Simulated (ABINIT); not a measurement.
TlBiSe2 (R-3m), treated twice.

It takes space group R-3m (No. 166, trigonal). Conventional cell: a = 4.282 Å, b = 4.282 Å, c = 22.755 Å, α = 90.00°, β = 90.00°, γ = 120.00°. Nearest to Tl lie 6 Se at 3.28 Å. Bi has 6 Se at 2.97 Å nearest. Nearest to Se lie 3 Bi at 2.97 Å and 3 Tl at 3.28 Å. Farther neighbours and most contacts between anions are not listed.

```
Tl Bi Se
1.0
     2.14116    1.23620    7.58498
    -2.14116    1.23620    7.58498
     0.00000   -2.47240    7.58498
Tl Bi Se
1 1 2
Direct
  0.50000 0.50000 0.50000
  0.00000 0.00000 0.00000
  0.73880 0.73880 0.73880
  0.26120 0.26120 0.26120
```

The cell and positions are those that the Materials Project relaxed with its own functionals (PBE, PBE+U or r2SCAN), kept fixed. Spin-orbit coupling is left out unless a run names it.

The first (ABINIT, G0W0 on PBEsol, norm-conserving files, 4×4×4 mesh, 72 bands, screening to 59.9 eV, Godby-Needs plasmon pole) moved the gap on the mesh from 0.14 eV to 0.08 eV.

What gap does the second give (ABINIT, G0W0 on PBEsol, norm-conserving files, 4×4×4 mesh, 131 bands, screening to 114.3 eV, Godby-Needs plasmon pole)?

0.18 eV, that is +0.10 eV from the first. More bands and a higher cutoff deepen the correlation part, unequally for the two edges.

In the G0W0 run levels were corrected at 1 k point alone, so a gap called «on the mesh» is the least over those, and an edge elsewhere would be missed.

Where an edge is built on 6p states of lead, bismuth or thallium, scalar-relativistic gaps usually stand too wide, by a few tenths to over one eV.

Measured cost of this study's runs, whether or not they are used above (ABINIT, PBEsol, TlBiSe2, 4 atoms, k-mesh 4×4×4, cutoff 48 Ha), on shared hosts:

| run | bands | screening cutoff | frequencies | hardware | wall time |
| --- | --- | --- | --- | --- | --- |
| SCF | – | – | – | 8 MPI ranks of Arm Neoverse V2 | 2.2 min |
| states at fixed density | 280 | – | – | 8 MPI ranks of Arm Neoverse V2 | 7.7 min |
| screening | 72 | 2.2 Ha | plasmon pole | 8 MPI ranks of Arm Neoverse V2 | 4.4 min |
| G0W0 self-energy | 72 | 2.2 Ha | plasmon pole | 8 MPI ranks of Arm Neoverse V2 | 18 s |
| screening | 131 | 4.2 Ha | plasmon pole | 4 MPI ranks × 2 threads of Arm Neoverse V2 | 38 min |
| G0W0 self-energy | 131 | 4.2 Ha | plasmon pole | 8 MPI ranks of Arm Neoverse V2 | 22 s |

Each time is that of one step. Some steps read the files of earlier runs, which need not all be listed here.

[Paths, hosts, dates, memory and timing lines, banners, echoed tables and standing remarks are left out of the program output.]

[Logs are printed without paths, hosts, clocks, repeated set-up lines and the standing remarks that a program may print on its own settings, such as how far it seeks lower states.]

[Runs of the session that timed out or met a known fault of the program may be left out.]

[Hosts, paths, dates, database ids (printed as entryN), source tags and the programs' standing remarks are cut or masked in the printed files.]

[G0W0 gaps are taken among the corrected bands and points alone; a level outside them can change the order at an edge.]

[Where the unnamed code stands beside ABINIT at settings called matched, ABINIT's density can come from a denser mesh and the files from another edition; pairs whose starting gaps differed by over 0.03 eV were left out, so agreement reads better than it is.]
